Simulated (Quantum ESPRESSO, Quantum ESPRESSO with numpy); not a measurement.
# Band extrema and thermoelectric coefficients of K2Se, part 5 of 5

Wanted: the gap, valleys, effective masses and constant-relaxation-time transport of K2Se.

Quantum ESPRESSO 7.5; DFT LDA, scalar-relativistic, plane waves, GBRV ultrasoft pseudopotentials.

So far, gap on the ground-state mesh (eV): step 2 (a first look on a coarse mesh) 1.89; step 3 (relaxation) 2.11. The relaxed cell has a = 7.407 Å (conventional setting).

## 7. Curvature at the band edges

Central differences along 13 directions give the curvature at each extremum. Two step lengths are used, which the caption names.

The input, bands.in:

```
 &control
  verbosity = 'high'
    calculation='bands',
    prefix='x',
    outdir='./tmp',
    pseudo_dir='./pseudo',
 /
 &system
  nbnd = 21
    ibrav=0,
    nat=3,
    ntyp=2,
    ecutwfc=40.0,
    ecutrho=240.0,
    occupations='fixed',
 /
 &electrons
  diago_full_acc = .true.
  diago_thr_init = 1.0d-9
    conv_thr=1.0d-12,
    mixing_beta=0.7,
    electron_maxstep=100,
 /
ATOMIC_SPECIES
 K      39.0983  K.upf
 Se     78.9710  Se.upf
CELL_PARAMETERS angstrom
     0.000000000    3.703401391    3.703401391
     3.703401391    0.000000000    3.703401391
     3.703401391    3.703401391    0.000000000
ATOMIC_POSITIONS crystal
 K      0.250000000   0.250000000   0.250000000
 K      0.750000000   0.750000000   0.750000000
 Se     0.000000000   0.000000000   0.000000000
K_POINTS crystal
 106
   0.000000000  0.000000000  0.000000000 1
   0.000000000  0.004715317  0.004715317 1
   0.004715317  0.000000000  0.004715317 1
   0.004715317  0.004715317  0.000000000 1
   0.003334233  0.003334233  0.006668465 1
  -0.003334233  0.003334233  0.000000000 1
   0.003334233  0.006668465  0.003334233 1
  -0.003334233  0.000000000  0.003334233 1
      [... 98 more points cut here ...]
```

Launch:

```sh
OMP_NUM_THREADS=1 mpirun -n 4 pw.x -nk 4 -in bands.in > bands.out
```

Output:

```text
[banner, memory and clock lines left out]
Program PWSCF v.7.5

     Atomic positions and unit cell read from directory:
     ./tmp/x.save/

     Message from routine setup:
     using ibrav=0 with symmetry is DISCOURAGED, use correct ibrav instead

     G-vector sticks info

     bravais-lattice index     =            0
     lattice parameter (alat)  =       9.8973  a.u.
     unit-cell volume          =     685.5339 (a.u.)^3
     number of atoms/cell      =            3
     number of atomic types    =            2
     number of electrons       =        24.00
     number of Kohn-Sham states=           21
     kinetic-energy cutoff     =      40.0000  Ry
     charge density cutoff     =     240.0000  Ry
     Exchange-correlation= SLA  PZ   NOGX NOGC
                           (   1   1   0   0   0   0   0)

     celldm(1)=   9.897253  celldm(2)=   0.000000  celldm(3)=   0.000000
     celldm(4)=   0.000000  celldm(5)=   0.000000  celldm(6)=   0.000000

     crystal axes: (cart. coord. in units of alat)
               a(1) = (   0.000000   0.707107   0.707107 )
               a(2) = (   0.707107   0.000000   0.707107 )
               a(3) = (   0.707107   0.707107   0.000000 )

     reciprocal axes: (cart. coord. in units 2 pi/alat)
               b(1) = ( -0.707107  0.707107  0.707107 )
               b(2) = (  0.707107 -0.707107  0.707107 )
               b(3) = (  0.707107  0.707107 -0.707107 )

     PseudoPot. # 1 for K  read from file:
     ./pseudo/K.upf
     Pseudo is Ultrasoft + core correction, Zval =  9.0
     Using radial grid of  841 points,  6 beta functions with:
                l(1) =   0
                l(2) =   0
                l(3) =   1
                l(4) =   1
                l(5) =   2
                l(6) =   2
     Q(r) pseudized with  6 coefficients,  rinner =    1.500   1.500   1.500
                                                       1.500   1.500

     PseudoPot. # 2 for Se read from file:
     ./pseudo/Se.upf
     Pseudo is Ultrasoft + core correction, Zval =  6.0
     Using radial grid of  877 points,  6 beta functions with:
                l(1) =   0
                l(2) =   0
                l(3) =   1
                l(4) =   1
                l(5) =   2
                l(6) =   2
     Q(r) pseudized with  8 coefficients,  rinner =    1.300   1.300   1.300
                                                       1.300   1.300

     atomic species   valence    mass     pseudopotential
     K                 9.00    39.09830     K ( 1.00)
     Se                6.00    78.97100     Se( 1.00)

     48 Sym. Ops., with inversion, found

   Cartesian axes

     site n.     atom                  positions (alat units)
         1        K      tau(   1) = (   0.3535534   0.3535534   0.3535534  )
         2        K      tau(   2) = (   1.0606602   1.0606602   1.0606602  )
         3        Se     tau(   3) = (   0.0000000   0.0000000   0.0000000  )

   Crystallographic axes

     site n.     atom                  positions (cryst. coord.)
         1        K      tau(   1) = (  0.2500000  0.2500000  0.2500000  )
         2        K      tau(   2) = (  0.7500000  0.7500000  0.7500000  )
         3        Se     tau(   3) = (  0.0000000  0.0000000  0.0000000  )

     number of k points=   106
                       cart. coord. in units 2pi/alat
        k(    1) = (   0.0000000   0.0000000   0.0000000), wk =   0.0188679
        k(    2) = (   0.0066685   0.0000000  -0.0000000), wk =   0.0188679
        k(    3) = (   0.0000000   0.0066685  -0.0000000), wk =   0.0188679
        k(    4) = (  -0.0000000   0.0000000   0.0066685), wk =   0.0188679
        k(    5) = (   0.0047153   0.0047153   0.0000000), wk =   0.0188679
        k(    6) = (   0.0047153  -0.0047153   0.0000000), wk =   0.0188679
        [...]

                       cryst. coord.
        k(    1) = (   0.0000000   0.0000000   0.0000000), wk =   0.0188679
        k(    2) = (   0.0000000   0.0047153   0.0047153), wk =   0.0188679
        k(    3) = (   0.0047153   0.0000000   0.0047153), wk =   0.0188679
        k(    4) = (   0.0047153   0.0047153   0.0000000), wk =   0.0188679
        k(    5) = (   0.0033342   0.0033342   0.0066685), wk =   0.0188679
        k(    6) = (  -0.0033342   0.0033342   0.0000000), wk =   0.0188679
        [...]

     Dense  grid:    43143 G-vectors     FFT dimensions: (  50,  50,  50)

     Smooth grid:    23409 G-vectors     FFT dimensions: (  40,  40,  40)

     Dynamical RAM for                 wfc:       0.94 MB

     Dynamical RAM for     wfc (w. buffer):       0.94 MB

     Dynamical RAM for           str. fact:       1.32 MB

     Dynamical RAM for           local pot:       0.00 MB

     Dynamical RAM for          nlocal pot:       2.41 MB

     Dynamical RAM for                qrad:       2.49 MB

     Dynamical RAM for          rho,v,vnew:       4.84 MB

     Dynamical RAM for           G-vectors:       2.65 MB

     Dynamical RAM for          h,s,v(r/c):       0.08 MB

     Dynamical RAM for          <psi|beta>:       0.02 MB

     Dynamical RAM for                 psi:       1.88 MB

     Dynamical RAM for                hpsi:       1.88 MB

     Dynamical RAM for                spsi:       1.88 MB

     Dynamical RAM for      wfcinit/wfcrot:       1.89 MB

     Dynamical RAM for           addusdens:      31.43 MB

     The potential is recalculated from file :
     ./tmp/x.save/charge-density

     Starting wfcs are   20 randomized atomic wfcs +    1 random wfcs

     Band Structure Calculation
     Davidson diagonalization with overlap

     Computing kpt #:     1  of    27 on this pool

     Computing kpt #:     2  of    27 on this pool

     Computing kpt #:     3  of    27 on this pool

     Computing kpt #:     4  of    27 on this pool

     Computing kpt #:     5  of    27 on this pool

     Computing kpt #:     6  of    27 on this pool

     Computing kpt #:     7  of    27 on this pool

     Computing kpt #:     8  of    27 on this pool

     Computing kpt #:     9  of    27 on this pool

     Computing kpt #:    10  of    27 on this pool

     Computing kpt #:    11  of    27 on this pool

     Computing kpt #:    12  of    27 on this pool

     Computing kpt #:    13  of    27 on this pool

     Computing kpt #:    14  of    27 on this pool

     Computing kpt #:    15  of    27 on this pool

     Computing kpt #:    16  of    27 on this pool

[...]
Computing kpt #:    20  of    27 on this pool

     Computing kpt #:    21  of    27 on this pool

     Computing kpt #:    22  of    27 on this pool

     Computing kpt #:    23  of    27 on this pool

     Computing kpt #:    24  of    27 on this pool

     Computing kpt #:    25  of    27 on this pool

     Computing kpt #:    26  of    27 on this pool

     Computing kpt #:    27  of    27 on this pool

     ethr =  1.00E-09,  avg # of iterations = 83.3

     End of band structure calculation

          k = 0.0000 0.0000 0.0000 (  2891 PWs)   bands (ev):

   -26.0806 -25.9902  -9.8866  -9.8866  -9.8866  -9.6293  -9.6293  -9.6293
    -7.4448   2.4954   2.4954   2.4954   4.8546   7.8964   7.8964  10.2524
    10.2524  10.2524  10.8191  10.8191  10.8191

          k = 0.0067 0.0000-0.0000 (  2891 PWs)   bands (ev):

   -26.0806 -25.9902  -9.8866  -9.8866  -9.8865  -9.6294  -9.6293  -9.6293
    -7.4447   2.4950   2.4955   2.4955   4.8554   7.8963   7.8966  10.2520
    10.2522  10.2522  10.8178  10.8193  10.8193

          k = 0.0000 0.0067-0.0000 (  2891 PWs)   bands (ev):

   -26.0806 -25.9902  -9.8866  -9.8866  -9.8865  -9.6294  -9.6293  -9.6293
    -7.4447   2.4950   2.4955   2.4955   4.8554   7.8963   7.8966  10.2520
    10.2522  10.2522  10.8178  10.8193  10.8193

          k =-0.0000 0.0000 0.0067 (  2891 PWs)   bands (ev):

   -26.0806 -25.9902  -9.8866  -9.8866  -9.8865  -9.6294  -9.6293  -9.6293
    -7.4447   2.4950   2.4955   2.4955   4.8554   7.8963   7.8966  10.2520
    10.2522  10.2522  10.8178  10.8193  10.8193

     [... levels at further points cut ...]
          k =-0.6686-0.0385-0.0385 (  2925 PWs)   bands (ev):

   -26.0484 -26.0188 -10.1645  -9.9574  -9.9564  -9.5909  -9.5902  -9.5571
    -7.1113   1.8229   2.7275   2.7422   5.9424   7.6903   9.0361   9.4675
     9.9990  10.0678  10.4796  10.6765  10.7577

     XML data file, pseudopotentials, collected wavefunctions
```

Wall time 51 s (4 MPI ranks of Arm Neoverse V2, shared host); peak memory 0.09 GiB.

This step gave:

| Quantity | Value |
| --- | --- |
| gap | 2.11 eV |
| least direct gap at the extrema | 2.359 eV |

Principal masses from central differences at 0.008 and 0.03 1/Å; none where several bands meet, where no mass tensor could be fitted or where the gap at the point is too small for a parabola; 0.04 and 0.08 1/Å away from Γ, extrapolated to zero step, since the plane-wave count jumps with k. Band extrema:

```tsv
band	point	k1	k2	k3	valleys in the zone	degeneracy	E - E_VBM (eV)	direct gap there (eV)	m1 (m_e)	m2 (m_e)	m3 (m_e)	DOS mass of one valley (m_e)	conductivity mass (m_e)	non-parabolicity (1/eV)
conduction	Γ	0	0	0	1	1	2.11	2.359	0.301	0.301	0.301	0.301	0.301	-
valence	X	0	0.5	0.5	3	2	0	3.173	-	-	-	-	-	-
```

Cartesian directions of the cell. Directional masses, by row:

```tsv
band	point	branch from the edge	offset from the edge (eV)	m along 100 (m_e)	m along 010 (m_e)	m along 001 (m_e)	m along 110 (m_e)	m along 101 (m_e)	m along 011 (m_e)	m along 111 (m_e)
conduction	Γ	1	0	0.301	0.301	0.301	0.301	0.301	0.301	0.301
valence	X	1	0	4.84	13.2	13.2	7.03	7.03	22.2	10.1
valence	X	2	0	4.84	1.07	1.07	1.76	1.76	1.04	1.41
```

The band alignment (eV, zero at the valence-band maximum):

```tsv
	energy (eV)
conduction Γ	2.11
valence X	0.00
valence X	0.00
```

The refined gap is 2.110 eV, within a few meV of the value on the ground-state mesh.

## 8. Transport from the interpolated bands

The bands are interpolated by star functions and summed on a fine mesh. With rigid bands and one relaxation time τ, the Seebeck coefficient is free of τ and the conductivities scale with it.

This step: DFT LDA, scalar-relativistic, plane waves, GBRV ultrasoft pseudopotentials (Quantum ESPRESSO with numpy post-processing).

Numbers from this step:

| Item | Value |
| --- | --- |
| hole density-of-states mass at 300 K | 26.3 m_e, all valleys |
| electron density-of-states mass at 300 K | 0.306 m_e, all valleys; rough where light |
| gap used | 2.11 eV |

Rigid bands, constant relaxation time; rows that the mesh does not resolve are left out; x, y and z agree. Transport, by row, the first 40 of 47 rows:

```tsv
T (K)	doping (cm^-3, + holes)	mu - E_VBM (eV)	S x (uV/K)	sigma/tau x (1/(Ω m s))	kappa_e/tau x (W/(m K s))	S² sigma/tau x (W/(m K² s))	R_H, B along z (cm³/C)	Lorenz number (1e-8 V²/K²)	conductivity mass (m_e)	minority/majority carriers	mean S with tau ~ 1/DOS (uV/K)
300	-1.00e21	3.045	-10.7	5.68e19	4.16e14	6.54e9	-0.00624	2.44	0.496	2.40e-51	1.3
300	-3.00e20	2.584	-22.1	2.18e19	1.58e14	1.06e10	-0.0208	2.42	0.387	4.30e-43	-10
300	-1.00e20	2.351	-44.1	8.15e18	5.75e13	1.58e10	-0.0625	2.35	0.346	1.10e-38	-29.5
300	-3.00e19	2.217	-90.6	2.60e18	1.70e13	2.14e10	-0.208	2.18	0.325	6.40e-36	-61.1
300	-1.00e19	2.152	-158.2	8.92e17	5.34e12	2.23e10	-0.623	2	0.316	2.40e-34	-119
300	-3.00e18	2.107	-250.5	2.70e17	1.53e12	1.70e10	-2.07	1.89	0.312	4.50e-33	-204.3
300	-1.00e18	2.075	-341.7	9.04e16	5.03e11	1.06e10	-6.22	1.85	0.312	4.70e-32	-292.7
300	-1.00e17	2.013	-538.5	9.05e15	4.99e10	2.63e9	-62.2	1.84	0.311	5.10e-30	-488.2
300	1.00e17	0.2696	1080	2.58e14	1.08e9	3.01e8	143	1.39	10.9	5.10e-30	1085
300	1.00e18	0.2101	881.7	2.58e15	1.08e10	2.00e9	14.3	1.39	10.9	5.10e-32	886.8
300	3.00e18	0.1817	787	7.73e15	3.23e10	4.79e9	4.77	1.39	10.9	5.70e-33	792.1
300	1.00e19	0.1505	683.3	2.58e16	1.08e11	1.20e10	1.43	1.4	10.9	5.10e-34	688.4
300	3.00e19	0.1221	588.6	7.72e16	3.24e11	2.68e10	0.477	1.4	10.9	5.70e-35	593.9
300	1.00e20	0.0907	484.9	2.57e17	1.08e12	6.05e10	0.143	1.4	11	5.10e-36	490.4
300	3.00e20	0.0618	390.4	7.69e17	3.25e12	1.17e11	0.0479	1.41	11	5.50e-37	396.7
300	1.00e21	0.0285	287.2	2.54e18	1.10e13	2.09e11	0.0146	1.44	11.1	4.60e-38	296
600	-1.00e21	3.033	-24.3	5.63e19	8.54e14	3.32e10	-0.00629	2.53	0.501	2.50e-25	10.4
600	-3.00e20	2.579	-44.3	2.16e19	3.04e14	4.25e10	-0.0208	2.34	0.391	5.40e-21	-21.6
600	-1.00e20	2.341	-84.8	8.03e18	1.06e14	5.77e10	-0.0626	2.19	0.351	1.60e-18	-56.2
600	-3.00e19	2.196	-156.2	2.54e18	3.05e13	6.20e10	-0.208	2	0.333	8.80e-17	-115.5
600	-1.00e19	2.113	-239	8.63e17	9.83e12	4.93e10	-0.625	1.9	0.326	1.30e-15	-193
600	-3.00e18	2.041	-338.2	2.61e17	2.90e12	2.98e10	-2.08	1.85	0.324	1.80e-14	-289.6
600	-1.00e18	1.981	-431.6	8.71e16	9.62e11	1.62e10	-6.25	1.84	0.323	1.70e-13	-382.1
600	-1.00e17	1.861	-629.4	8.72e15	9.60e10	3.45e9	-62.5	1.83	0.323	1.70e-11	-579.5
600	1.00e17	0.5797	1132	2.40e14	1.68e9	3.07e8	148	1.17	11.8	1.70e-11	-
600	1.00e18	0.4606	934	2.40e15	1.68e10	2.09e9	14.8	1.17	11.8	1.70e-13	974.8
600	3.00e18	0.4038	839.4	7.19e15	5.05e10	5.07e9	4.92	1.17	11.8	1.90e-14	880.1
600	1.00e19	0.3415	735.6	2.40e16	1.69e11	1.30e10	1.48	1.17	11.8	1.70e-15	776.4
600	3.00e19	0.2847	640.9	7.19e16	5.06e11	2.95e10	0.492	1.17	11.8	1.90e-16	681.7
600	1.00e20	0.2222	537.2	2.40e17	1.69e12	6.91e10	0.148	1.17	11.8	1.70e-17	578.1
600	3.00e20	0.1648	442.4	7.18e17	5.07e12	1.41e11	0.0492	1.18	11.8	1.90e-18	483.6
600	1.00e21	0.1002	338.5	2.39e18	1.70e13	2.73e11	0.0148	1.19	11.8	1.60e-19	380.5
900	-3.00e20	2.569	-65.9	2.14e19	4.34e14	9.26e10	-0.0209	2.26	0.396	1.50e-13	-33.8
900	-1.00e20	2.324	-119.8	7.86e18	1.47e14	1.13e11	-0.0627	2.07	0.358	1.10e-11	-82.4
900	-3.00e19	2.162	-202.7	2.47e18	4.27e13	1.01e11	-0.209	1.92	0.343	2.80e-10	-157.6
900	-1.00e19	2.055	-290.4	8.35e17	1.40e13	7.04e10	-0.627	1.86	0.337	3.40e-9	-241.9
900	-3.00e18	1.954	-391.6	2.52e17	4.17e12	3.86e10	-2.09	1.84	0.336	4.10e-8	-341.7
900	-1.00e18	1.867	-485.5	8.41e16	1.39e12	1.98e10	-6.26	1.83	0.335	3.80e-7	-435.2
900	-1.00e17	1.687	-683.6	8.42e15	1.39e11	3.93e9	-62.6	1.83	0.335	3.90e-5	-633.1
900	1.00e17	0.8994	1146	2.30e14	4.06e9	3.03e8	123	1.96	12.2	3.90e-5	-
```

Mean of the diagonal. The Seebeck coefficient by p-type doping:

```tsv
p-type doping (cm^-3)	300 K (μV/K)	600 K (μV/K)	900 K (μV/K)
1.0e17	1080	1132	1146
1.0e18	882	934	952
3.0e18	787	839	857
1.0e19	683	736	753
3.0e19	589	641	659
1.0e20	485	537	555
3.0e20	390	442	460
1.0e21	287	338	356
```

The density of states has structure finer than the step of the table below, so its rows give means over 0.2 eV, whole bins alone (the curve runs from -1.5 to 3.6 eV). Peaks (eV: height): -0.72: 11.0, -0.18: 17.1, -0.04: 19.2.

Table of density of states by energy, zero at the valence-band maximum; means over each step:

```tsv
energy (eV)	density of states (states/eV/cell)
-1.2	0
-1.0	0.144
-0.8	4.45
-0.6	5.09
-0.4	2.27
-0.2	10.0
0.0	8.01
0.2	0
0.4	0
0.6	0
0.8	0
1.0	0
1.2	0
1.4	0
1.6	0
1.8	0
2.0	0
2.2	0.0344
2.4	0.0756
2.6	0.109
2.8	0.149
3.0	0.197
3.2	0.617
3.4	1.87
```

Settings: bands on 14×14×14 points, 692 star functions (5 a point), sums on 90×90×90; no shift of the gap.

The thermal density-of-states mass of electrons, 0.31 mₑ, agrees with 0.30 mₑ from the curvature and the valley count.

## 9. Summary of results

```json
{
  "gap": "2.110 eV, indirect",
  "valence-band maximum": "X",
  "conduction-band minimum": "Γ",
  "electron masses (mₑ)": "0.301, 0.301, 0.301",
  "hole valleys": "3",
  "hole masses along [100], from the top branch down (mₑ)": "4.84, 4.84",
  "hole masses along [111], from the top branch down (mₑ)": "10.1, 1.41",
  "Seebeck coefficient at 300 K, n-type 1e19 cm⁻³ (x, y, z)": "-158, -158, -158 µV/K",
  "Seebeck coefficient at 300 K, p-type 1e19 cm⁻³ (x, y, z)": "683, 683, 683 µV/K"
}
```

What this shows: K2Se has an indirect gap of 2.11 eV at this level, from X to Γ, with conductivity masses of 0.30 mₑ (from the curvature) for electrons and 11 mₑ (thermal average) for holes. The conduction valley is nearly isotropic. The valence top is 2-fold degenerate, so holes have several branches whose masses depend on direction. At 1e20 cm⁻³ and 300 K the power factor over τ is larger for holes, by a factor of 3.8; equal relaxation times are assumed, which favours heavy bands. Between 1e17 and 1e18 cm⁻³ the Seebeck coefficient of holes falls by 198 µV/K, the (k/e) ln 10 = 198 µV/K a decade of a non-degenerate gas. At 300 K and 1e18 cm⁻³ the holes give a Lorenz number of 1.39e-8 V²/K², against 1.86e-8 for one parabolic band: bands that are flat along one direction or narrow against kT pull it down (1.49e-8 in two dimensions). Holes this heavy tend to trap themselves as small polarons, for which band transport fails. Semilocal functionals usually give gaps that are too small, and light masses that are too light along with them. Spin–orbit coupling is left out, which can shift and split bands of the heavier elements.

[Launcher and loader lines and one remark on files are left out of these logs.]

[Logs are printed without paths, hosts, clocks, repeated set-up lines and the standing remarks that a program may print on its own settings, such as how far it seeks lower states.]

[Hosts, paths, dates, database ids (printed as entryN), source tags and the programs' standing remarks are cut or masked in the printed files.]
